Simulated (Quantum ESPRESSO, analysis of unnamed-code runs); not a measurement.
Records of electronic-structure calculations.

```xyz
4
Lattice="2.506 0.000 0.000 -1.253 2.170 0.000 0.000 0.000 7.021" Properties=species:S:1:pos:R:3 pbc="T T T" subject="BN (P6_3/mmc): cell and dielectric tensors by ph.x" method="Quantum ESPRESSO plane-wave DFT, PBEsol, GBRV 1.5 PBEsol potentials; DFPT dielectric tensors, Born charges and zone-centre modes of the host (and 1 further level or step)" program="Quantum ESPRESSO 7.5" settings_of_one_run="pp set GBRV 1.5 PBEsol, k points 10x10x4 Gamma-centred, cutoff 544.228 eV, 12 bands, potential files B: b_pbesol_v1.4.uspp.F.UPF, N: n_pbesol_v1.2.uspp.F.UPF, valence B: 3.0, N: 5.0 e, potential kinds B: us, N: us, cell from relaxed with Quantum ESPRESSO at this level in an earlier run" cost="2 runs, 86 s in all on 4 MPI ranks of Arm Neoverse V1, shared host (the runs of this entry)" electronic_dielectric_constant_mean="3.91" static_dielectric_constant_mean="5.12" lowest_optical_mode="31 cm⁻¹" highest_optical_mode_without_the_long_range_field="1364 cm⁻¹"
B     0.000    1.447    1.755
B     1.253    0.723    5.266
N     0.000    1.447    5.266
N     1.253    0.723    1.755
```

[Logs are printed without paths, hosts, clocks, repeated set-up lines and the standing remarks that a program may print on its own settings, such as how far it seeks lower states.]

[Hosts, paths, dates, database ids (printed as entryN), source tags and the programs' standing remarks are cut or masked in the printed files.]
